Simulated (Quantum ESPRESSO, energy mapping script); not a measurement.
# NiS: energy mapping under PBE+U (6.9 eV), QE, GBRV

Aim: the exchange couplings of NiS from the energies of a few collinear orders, and the ordering temperature that they give.

Method: PBE with U = 6.9 eV on Ni d, ortho-atomic projectors; plane waves, U on orthogonalised atomic orbitals unless named otherwise, collinear spin, no spin–orbit coupling, in Quantum ESPRESSO 7.5.

The database entry behind the starting cell differs from later determinations by our own check (about 0.4 % short), so it need not match the best structure at ambient conditions.

## Step 1: The structure

It takes space group P6_3/mmc (No. 194, hexagonal). The conventional cell has a = 3.425 Å, b = 3.425 Å, c = 5.340 Å, α = 90.00°, β = 90.00°, γ = 120.00°. Nearest to Ni lie 6 S at 2.39 Å and 2 Ni at 2.67 Å. Nearest to S lie 6 Ni at 2.39 Å. Farther neighbours and most contacts between anions are not listed.

A Hubbard U penalises fractional filling of the shell. It raises the cost of virtual hops to the neighbours, so couplings that rest on such hops usually weaken. These runs use Quantum ESPRESSO.

## Step 2: Probe run

One run in the crystal's own cell, under PBE with U = 5.1 eV on Ni d, ortho-atomic projectors, Quantum ESPRESSO with GBRV potentials, shows which elements keep a moment. Transition or f elements with 0.3 μB or more enter the spin model; moments induced on other atoms do not.

pw.in reads:

```
&control
  calculation = 'scf'
  prefix = 'pw'
  outdir = './tmp/'
  pseudo_dir = './pseudo/'
  verbosity = 'low'
/
&system
  ibrav = 0
  nat = 4
  ntyp = 2
  ecutwfc = 45
  ecutrho = 360
  nbnd = 38
  occupations = 'smearing'
  smearing = 'fd'
  degauss = 0.00367493
  nspin = 2
  starting_magnetization(1) = 0.1111
/
&electrons
  conv_thr = 1.0e-08
  electron_maxstep = 120
  mixing_beta = 0.3
  mixing_mode = 'plain'
/
ATOMIC_SPECIES
  Ni 58.6934 Ni.upf
  S 32.0600 S.upf
CELL_PARAMETERS angstrom
  3.42500000 0.00000000 0.00000000
  -1.71250000 2.96613701 0.00000000
  0.00000000 0.00000000 5.34000000
ATOMIC_POSITIONS crystal
  Ni 0.00000000 0.00000000 0.00000000
  Ni 0.00000000 0.00000000 0.50000000
  S 0.33333333 0.66666667 0.25000000
  S 0.66666667 0.33333333 0.75000000
K_POINTS automatic
  8 8 5 0 0 0
HUBBARD {ortho-atomic}
U Ni-3d 5.1
```

The run is started by

```sh
OMP_NUM_THREADS=1 mpirun -n 4 pw.x -nk 4 -in pw.in > pw.out
```

Output:

```text
Program PWSCF v.7.5 starts
[...]
unit-cell volume          =     366.0915 (a.u.)^3
     number of atoms/cell      =            4
[...]
number of electrons       =        48.00
     number of Kohn-Sham states=           38
     kinetic-energy cutoff     =      45.0000  Ry
     charge density cutoff     =     360.0000  Ry
     scf convergence threshold =      1.0E-08
[...]
Exchange-correlation=  SLA  PW   PBX  PBC
[...]
Hubbard projectors: ortho-atomic
     Hubbard parameters of DFT+U (Dudarev formulation) in eV:
[...]
atomic species   magnetization
[...]
24 Sym. Ops., with inversion, found (12 have fractional translation)
[...]
number of k points=    30  Fermi-Dirac smearing, width (Ry)=  0.0037
[...]
Number of occupied Hubbard levels =   16.0000
     Atomic wfc used for Hubbard projectors are orthogonalized
[...]
iteration #  1     ecut=    45.00 Ry     beta= 0.30
[...]
Number of occupied Hubbard levels =    3.6232
     total energy              =    -705.03316971 Ry
     estimated scf accuracy    <      92.83982998 Ry
     total magnetization       =     1.09 Bohr mag/cell
     absolute magnetization    =     1.51 Bohr mag/cell
     iteration #  2     ecut=    45.00 Ry     beta= 0.30
[...]
total energy              =    -732.52844604 Ry
     estimated scf accuracy    <      33.94638306 Ry
     total magnetization       =     0.15 Bohr mag/cell
     absolute magnetization    =     0.18 Bohr mag/cell
     iteration #  3     ecut=    45.00 Ry     beta= 0.30
[...]
total energy              =    -733.22234864 Ry
     estimated scf accuracy    <       7.73763718 Ry
     total magnetization       =     0.29 Bohr mag/cell
     absolute magnetization    =     0.34 Bohr mag/cell
[...]
total energy              =    -734.49729918 Ry
[...]
iteration # 31     ecut=    45.00 Ry     beta= 0.30
[...]
total energy              =    -734.49729920 Ry
     estimated scf accuracy    <       0.00000002 Ry
     total magnetization       =     3.71 Bohr mag/cell
     absolute magnetization    =     3.73 Bohr mag/cell
     iteration # 32     ecut=    45.00 Ry     beta= 0.30
[...]
Magnetic moment per site  (integrated on atomic sphere of radius R)
     atom   1 (R=0.287)  charge= 16.3381  magn=  1.4704
     atom   2 (R=0.287)  charge= 16.3381  magn=  1.4704
[...]
0.000 -0.505  0.502  0.676 -0.189
[...]
occupation matrix ns (before diag.):
[...]
SPIN  2
     eigenvalues:
[...]
eigenvectors (columns):
[...]
occupation matrix ns (before diag.):
[...]
------------------------ ATOM    2 ------------------------
     Tr[ns(  2)] (up, down, total) =   4.92944  3.49792  8.42736
     Atomic magnetic moment for atom   2 =   1.43152
     SPIN  1
     eigenvalues:
[...]
eigenvectors (columns):
[...]
occupation matrix ns (before diag.):
[...]
SPIN  2
     eigenvalues:
[...]
eigenvectors (columns):
[...]
occupation matrix ns (before diag.):
[...]
-0.000  0.524 -0.000  0.000  0.328
      -0.000 -0.000  0.524  0.328 -0.000
[... cut ...]
     7.4339   7.4816   7.5702   7.6168   8.0534   8.2817   9.4790  10.1832
    10.8119  10.8922  15.3531  19.6522  20.6040  21.0368  21.8225  22.0981
    22.2581  25.7157  25.8578  25.9056  26.9562  27.2941
          k = 0.2500 0.5774 0.1283 (  1870 PWs)   bands (ev):
   -92.1849 -92.1816 -52.5819 -52.5811 -52.5781 -52.5773 -52.5626 -52.5214
[...]
22.8603  24.0615  25.6877  26.9075  27.2136  27.3294
          k = 0.2500 0.5774 0.2566 (  1872 PWs)   bands (ev):
[...]
23.1285  23.2991  25.5365  26.0854  28.6789  29.1144
 ------ SPIN DOWN ----------
          k = 0.0000 0.0000 0.0000 (  1833 PWs)   bands (ev):
[...]
k = 0.0000-0.5774 0.0000 (  1882 PWs)   bands (ev):
[...]
k = 0.0000-0.5774 0.1283 (  1872 PWs)   bands (ev):
[...]
k = 0.0000-0.5774 0.2566 (  1868 PWs)   bands (ev):
[...]
k = 0.2500 0.5774 0.1283 (  1870 PWs)   bands (ev):
[...]
23.2378  24.4440  26.0437  27.2436  27.6116  27.7197
          k = 0.2500 0.5774 0.2566 (  1872 PWs)   bands (ev):
[...]
8.7667   8.9956   9.6091   9.6946   9.7490   9.8008  13.1245  13.2504
    15.0372  15.3130  17.8582  18.8141  19.1003  20.2129  21.4112  21.9286
    23.4917  23.6644  25.8815  26.4212  29.0999  29.5398
     the Fermi energy is    12.8249 ev
!    total energy              =    -734.49729922 Ry
     estimated scf accuracy    <          1.7E-09 Ry
     smearing contrib. (-TS)   =      -0.00100864 Ry
     internal energy E=F+TS    =    -734.49629058 Ry
     The total energy is F=E-TS. E is the sum of the following terms:
     one-electron contribution =    -516.95816346 Ry
     hartree contribution      =     283.02373409 Ry
     xc contribution           =     -88.36597072 Ry
     ewald contribution        =    -412.40287968 Ry
     Hubbard energy            =       0.20698919 Ry
     total magnetization       =     3.71 Bohr mag/cell
     absolute magnetization    =     3.73 Bohr mag/cell
     convergence has been achieved in  32 iterations
=------------------------------------------------------------------------------=
   JOB DONE.
=------------------------------------------------------------------------------=
```

Wall time 70 s (4 MPI ranks of Arm Neoverse V1, shared host); peak memory 0.49 GiB; 4.7 min of CPU time.

Spin moment in the sphere by atom:

```
atom  spin moment in the sphere (μB)
 Ni1                            1.47
 Ni2                            1.47
  S3                            0.27
  S4                            0.27
```

The run ends ferromagnetic; Ni carries the moments.

## Step 3: Order 1: parallel, cell A of 4 atoms

Each cell gets its own parallel run on the same mesh, so that most of the mesh error cancels in the differences.

The potential files are GBRV's for PBE; pw.x takes the functional from them.

Edit pw.in of step 2 so:

```diff
@@ -39,4 +39,4 @@
 K_POINTS automatic
-  8 8 5 0 0 0
+  11 11 7 0 0 0
 HUBBARD {ortho-atomic}
-U Ni-3d 5.1
+U Ni-3d 6.9
```

Output:

```text
[banner, memory and clock lines left out]
Program PWSCF v.7.5 starts
[...]
unit-cell volume          =     366.0915 (a.u.)^3
     number of atoms/cell      =            4
[...]
number of electrons       =        48.00
     number of Kohn-Sham states=           38
     kinetic-energy cutoff     =      45.0000  Ry
     charge density cutoff     =     360.0000  Ry
     scf convergence threshold =      1.0E-08
[...]
Exchange-correlation=  SLA  PW   PBX  PBC
[...]
Hubbard projectors: ortho-atomic
     Hubbard parameters of DFT+U (Dudarev formulation) in eV:
[...]
atomic species   magnetization
[...]
24 Sym. Ops., with inversion, found (12 have fractional translation)
[...]
number of k points=    64  Fermi-Dirac smearing, width (Ry)=  0.0037
[...]
Number of occupied Hubbard levels =   16.0000
     Atomic wfc used for Hubbard projectors are orthogonalized
[...]
iteration #  1     ecut=    45.00 Ry     beta= 0.30
[...]
Number of occupied Hubbard levels =    4.1243
     total energy              =    -706.54341813 Ry
     estimated scf accuracy    <      88.88214289 Ry
     total magnetization       =     1.75 Bohr mag/cell
     absolute magnetization    =     2.07 Bohr mag/cell
     iteration #  2     ecut=    45.00 Ry     beta= 0.30
[...]
total energy              =    -731.92075505 Ry
     estimated scf accuracy    <      33.11473048 Ry
     total magnetization       =     0.22 Bohr mag/cell
     absolute magnetization    =     0.23 Bohr mag/cell
     iteration #  3     ecut=    45.00 Ry     beta= 0.30
[...]
total energy              =    -733.01497027 Ry
     estimated scf accuracy    <       7.16707432 Ry
     total magnetization       =     0.48 Bohr mag/cell
     absolute magnetization    =     0.50 Bohr mag/cell
     iteration #  4     ecut=    45.00 Ry     beta= 0.30
[...]
total energy              =    -734.06297129 Ry
     estimated scf accuracy    <       0.92567253 Ry
     total magnetization       =     1.77 Bohr mag/cell
     absolute magnetization    =     1.79 Bohr mag/cell
     iteration #  5     ecut=    45.00 Ry     beta= 0.30
[...]
total energy              =    -733.74225438 Ry
     estimated scf accuracy    <       5.42752773 Ry
     total magnetization       =     0.50 Bohr mag/cell
     absolute magnetization    =     0.55 Bohr mag/cell
     iteration #  6     ecut=    45.00 Ry     beta= 0.30
[...]
total energy              =    -734.43438347 Ry
     estimated scf accuracy    <       0.11971948 Ry
     total magnetization       =     2.38 Bohr mag/cell
     absolute magnetization    =     2.39 Bohr mag/cell
     iteration #  7     ecut=    45.00 Ry     beta= 0.30
[...]
total energy              =    -734.38712171 Ry
     estimated scf accuracy    <       1.33953127 Ry
     total magnetization       =     3.66 Bohr mag/cell
     absolute magnetization    =     3.67 Bohr mag/cell
     iteration #  8     ecut=    45.00 Ry     beta= 0.30
[...]
total energy              =    -734.38810165 Ry
     estimated scf accuracy    <       0.44052967 Ry
     total magnetization       =     3.41 Bohr mag/cell
     absolute magnetization    =     3.41 Bohr mag/cell
     iteration #  9     ecut=    45.00 Ry     beta= 0.30
[...]
total energy              =    -734.44406779 Ry
     estimated scf accuracy    <       0.13591799 Ry
     total magnetization       =     3.88 Bohr mag/cell
     absolute magnetization    =     3.88 Bohr mag/cell
     iteration # 10     ecut=    45.00 Ry     beta= 0.30
[...]
total energy              =    -734.41734368 Ry
     estimated scf accuracy    <       0.14468966 Ry
     total magnetization       =     4.00 Bohr mag/cell
     absolute magnetization    =     4.02 Bohr mag/cell
[...]
total energy              =    -734.43317293 Ry
[...]
iteration # 17     ecut=    45.00 Ry     beta= 0.30
[...]
total energy              =    -734.43317375 Ry
     estimated scf accuracy    <       0.00000050 Ry
     total magnetization       =     4.00 Bohr mag/cell
     absolute magnetization    =     4.01 Bohr mag/cell
     iteration # 18     ecut=    45.00 Ry     beta= 0.30
[...]
total energy              =    -734.43317397 Ry
     estimated scf accuracy    <       0.00000005 Ry
     total magnetization       =     4.00 Bohr mag/cell
     absolute magnetization    =     4.01 Bohr mag/cell
     iteration # 19     ecut=    45.00 Ry     beta= 0.30
[...]
total energy              =    -734.43317403 Ry
     estimated scf accuracy    <       0.00000002 Ry
     total magnetization       =     4.00 Bohr mag/cell
     absolute magnetization    =     4.01 Bohr mag/cell
     iteration # 20     ecut=    45.00 Ry     beta= 0.30
[...]
total energy              =    -734.43317405 Ry
     estimated scf accuracy    <       0.00000001 Ry
     total magnetization       =     4.00 Bohr mag/cell
     absolute magnetization    =     4.01 Bohr mag/cell
     iteration # 21     ecut=    45.00 Ry     beta= 0.30
[...]
Magnetic moment per site  (integrated on atomic sphere of radius R)
     atom   1 (R=0.287)  charge= 16.2902  magn=  1.6196
     atom   2 (R=0.287)  charge= 16.2902  magn=  1.6196
     atom   3 (R=0.287)  charge=  4.1830  magn=  0.2611
     atom   4 (R=0.287)  charge=  4.1830  magn=  0.2611
     End of self-consistent calculation
     =================== HUBBARD OCCUPATIONS ===================
     ------------------------ ATOM    1 ------------------------
     Tr[ns(  1)] (up, down, total) =   4.95533  3.36936  8.32468
     Atomic magnetic moment for atom   1 =   1.58597
     SPIN  1
     eigenvalues:
       0.986  0.992  0.992  0.993  0.993
     eigenvectors (columns):
      -1.000 -0.000  0.000 -0.000  0.000
      -0.000 -0.327  0.134  0.038 -0.935
      -0.000  0.134  0.327  0.935  0.038
      -0.000 -0.354 -0.866  0.353  0.014
      -0.000  0.866 -0.354  0.014 -0.353
     occupation matrix ns (before diag.):
       0.986 -0.000 -0.000 -0.000 -0.000
      -0.000  0.993 -0.000  0.000  0.000
      -0.000 -0.000  0.993  0.000 -0.000
      -0.000  0.000  0.000  0.992  0.000
[...]
SPIN  2
     eigenvalues:
[...]
eigenvectors (columns):
[...]
occupation matrix ns (before diag.):
[...]
------------------------ ATOM    2 ------------------------
     Tr[ns(  2)] (up, down, total) =   4.95533  3.36936  8.32468
     Atomic magnetic moment for atom   2 =   1.58597
     SPIN  1
     eigenvalues:
[...]
eigenvectors (columns):
[...]
occupation matrix ns (before diag.):
[...]
SPIN  2
     eigenvalues:
[...]
eigenvectors (columns):
[...]
occupation matrix ns (before diag.):
       0.978 -0.000 -0.000 -0.000 -0.000
      -0.000  0.473 -0.000  0.000  0.365
      -0.000 -0.000  0.473  0.365 -0.000
      -0.000  0.000  0.365  0.723  0.000
      -0.000  0.365 -0.000  0.000  0.723
     Number of occupied Hubbard levels =   16.6494
     Number of k-points >= 100: set verbosity='high' to print the bands.
     the Fermi energy is    13.1359 ev
!    total energy              =    -734.43317409 Ry
     estimated scf accuracy    <          4.8E-09 Ry
     smearing contrib. (-TS)   =      -0.00006320 Ry
     internal energy E=F+TS    =    -734.43311089 Ry
     The total energy is F=E-TS. E is the sum of the following terms:
     one-electron contribution =    -515.96995179 Ry
     hartree contribution      =     282.09765278 Ry
     xc contribution           =     -88.37714525 Ry
     ewald contribution        =    -412.40287968 Ry
     Hubbard energy            =       0.21921305 Ry
     total magnetization       =     4.00 Bohr mag/cell
     absolute magnetization    =     4.01 Bohr mag/cell
     convergence has been achieved in  21 iterations
```

It took 92 s on 4 MPI ranks; peak memory 0.58 GiB; 6.1 min of CPU time.

Spin moment in the sphere by atom:

```
atom  spin moment in the sphere (μB)
 Ni1                            1.62
 Ni2                            1.62
  S3                            0.26
  S4                            0.26
```

The run ends ferromagnetic.

## Step 4: Compensated +− start in cell A (4 atoms)

This order reverses 2 of the 2 neighbours at 2.67 Å and 0 of the 6 neighbours at 3.42 Å, counted for an average magnetic atom.

Edit pw.in of step 3 so:

```diff
@@ -10,6 +10,6 @@
   nat = 4
-  ntyp = 2
+  ntyp = 3
   ecutwfc = 45
   ecutrho = 360
-  nbnd = 38
+  nbnd = 36
   occupations = 'smearing'
@@ -19,2 +19,3 @@
   starting_magnetization(1) = 0.1111
+  starting_magnetization(2) = -0.1111
 /
@@ -27,3 +28,4 @@
 ATOMIC_SPECIES
-  Ni 58.6934 Ni.upf
+  Ni1 58.6934 Ni.upf
+  Ni2 58.6934 Ni.upf
   S 32.0600 S.upf
@@ -34,4 +36,4 @@
 ATOMIC_POSITIONS crystal
-  Ni 0.00000000 0.00000000 0.00000000
-  Ni 0.00000000 0.00000000 0.50000000
+  Ni1 0.00000000 0.00000000 0.00000000
+  Ni2 0.00000000 0.00000000 0.50000000
   S 0.33333333 0.66666667 0.25000000
@@ -41,2 +43,3 @@
 HUBBARD {ortho-atomic}
-U Ni-3d 6.9
+U Ni1-3d 6.9
+U Ni2-3d 6.9
```

Output:

```text
[banner, memory and clock lines left out]
Program PWSCF v.7.5 starts
[...]
unit-cell volume          =     366.0915 (a.u.)^3
     number of atoms/cell      =            4
[...]
number of electrons       =        48.00
     number of Kohn-Sham states=           36
     kinetic-energy cutoff     =      45.0000  Ry
     charge density cutoff     =     360.0000  Ry
     scf convergence threshold =      1.0E-08
[...]
Exchange-correlation=  SLA  PW   PBX  PBC
[...]
Hubbard projectors: ortho-atomic
     Hubbard parameters of DFT+U (Dudarev formulation) in eV:
[...]
atomic species   magnetization
[...]
12 Sym. Ops., with inversion, found
[...]
number of k points=    94  Fermi-Dirac smearing, width (Ry)=  0.0037
[...]
Number of occupied Hubbard levels =   16.0000
     Atomic wfc used for Hubbard projectors are orthogonalized
[...]
iteration #  1     ecut=    45.00 Ry     beta= 0.30
[...]
Number of occupied Hubbard levels =    4.2566
     total energy              =    -707.05479907 Ry
     estimated scf accuracy    <      87.72536346 Ry
     total magnetization       =    -0.00 Bohr mag/cell
     absolute magnetization    =     2.58 Bohr mag/cell
     iteration #  2     ecut=    45.00 Ry     beta= 0.30
[...]
total energy              =    -731.89559862 Ry
     estimated scf accuracy    <      32.62602436 Ry
     total magnetization       =    -0.00 Bohr mag/cell
     absolute magnetization    =     0.22 Bohr mag/cell
     iteration #  3     ecut=    45.00 Ry     beta= 0.30
[...]
total energy              =    -733.04534040 Ry
     estimated scf accuracy    <       6.86717671 Ry
     total magnetization       =     0.00 Bohr mag/cell
     absolute magnetization    =     0.55 Bohr mag/cell
[...]
total energy              =    -734.46653897 Ry
[...]
iteration # 21     ecut=    45.00 Ry     beta= 0.30
[...]
total energy              =    -734.46653901 Ry
     estimated scf accuracy    <       0.00000005 Ry
     total magnetization       =     0.00 Bohr mag/cell
     absolute magnetization    =     3.25 Bohr mag/cell
     iteration # 22     ecut=    45.00 Ry     beta= 0.30
[...]
Magnetic moment per site  (integrated on atomic sphere of radius R)
     atom   1 (R=0.287)  charge= 16.3371  magn=  1.4438
     atom   2 (R=0.287)  charge= 16.3371  magn= -1.4438
     atom   3 (R=0.287)  charge=  4.1544  magn= -0.0000
     atom   4 (R=0.287)  charge=  4.1544  magn= -0.0000
     End of self-consistent calculation
     =================== HUBBARD OCCUPATIONS ===================
     ------------------------ ATOM    1 ------------------------
     Tr[ns(  1)] (up, down, total) =   4.93403  3.48532  8.41935
     Atomic magnetic moment for atom   1 =   1.44870
     SPIN  1
     eigenvalues:
       0.984  0.987  0.987  0.989  0.989
     eigenvectors (columns):
       1.000 -0.000  0.000  0.000 -0.000
       0.000 -0.412 -0.692  0.561 -0.191
[...]
occupation matrix ns (before diag.):
[...]
SPIN  2
     eigenvalues:
[...]
eigenvectors (columns):
[...]
occupation matrix ns (before diag.):
[...]
------------------------ ATOM    2 ------------------------
     Tr[ns(  2)] (up, down, total) =   3.48532  4.93402  8.41935
     Atomic magnetic moment for atom   2 =  -1.44870
     SPIN  1
     eigenvalues:
[...]
eigenvectors (columns):
[...]
occupation matrix ns (before diag.):
[...]
SPIN  2
     eigenvalues:
[...]
eigenvectors (columns):
[...]
occupation matrix ns (before diag.):
[...]
-0.000  0.000  0.001  0.988  0.000
      -0.000  0.001 -0.000  0.000  0.988
     Number of occupied Hubbard levels =   16.8387
     Number of k-points >= 100: set verbosity='high' to print the bands.
     the Fermi energy is    13.2051 ev
!    total energy              =    -734.46653903 Ry
     estimated scf accuracy    <          3.8E-10 Ry
     smearing contrib. (-TS)   =      -0.00000000 Ry
     internal energy E=F+TS    =    -734.46653903 Ry
     The total energy is F=E-TS. E is the sum of the following terms:
     one-electron contribution =    -517.04235960 Ry
     hartree contribution      =     283.10294698 Ry
     xc contribution           =     -88.38616001 Ry
     ewald contribution        =    -412.40287968 Ry
     Hubbard energy            =       0.26191329 Ry
     total magnetization       =     0.00 Bohr mag/cell
     absolute magnetization    =     3.25 Bohr mag/cell
     convergence has been achieved in  22 iterations
```

Run time: 2.2 min. Hardware: 4 MPI ranks; peak memory 0.67 GiB.

Spin moment in the sphere by atom:

```
atom  spin moment in the sphere (μB)
 Ni1                            1.44
 Ni2                           -1.44
  S3                            0.00
  S4                            0.00
```

The run ends antiferromagnetic, 227.19 meV a magnetic atom below the parallel order of its cell.

[end of part 1 of 2]

[Logs and program files are shortened in this print: banners, set-up blocks, solver, clock and traceback lines can be left out without a mark of their own.]

[Logs are printed without paths, hosts, clocks, repeated set-up lines and the standing remarks that a program may print on its own settings, such as how far it seeks lower states.]

[Hosts, paths, dates, database ids (printed as entryN), source tags and the programs' standing remarks are cut or masked in the printed files.]

[Where a cell is said to come from a database of computed structures, the database is the Materials Project.]
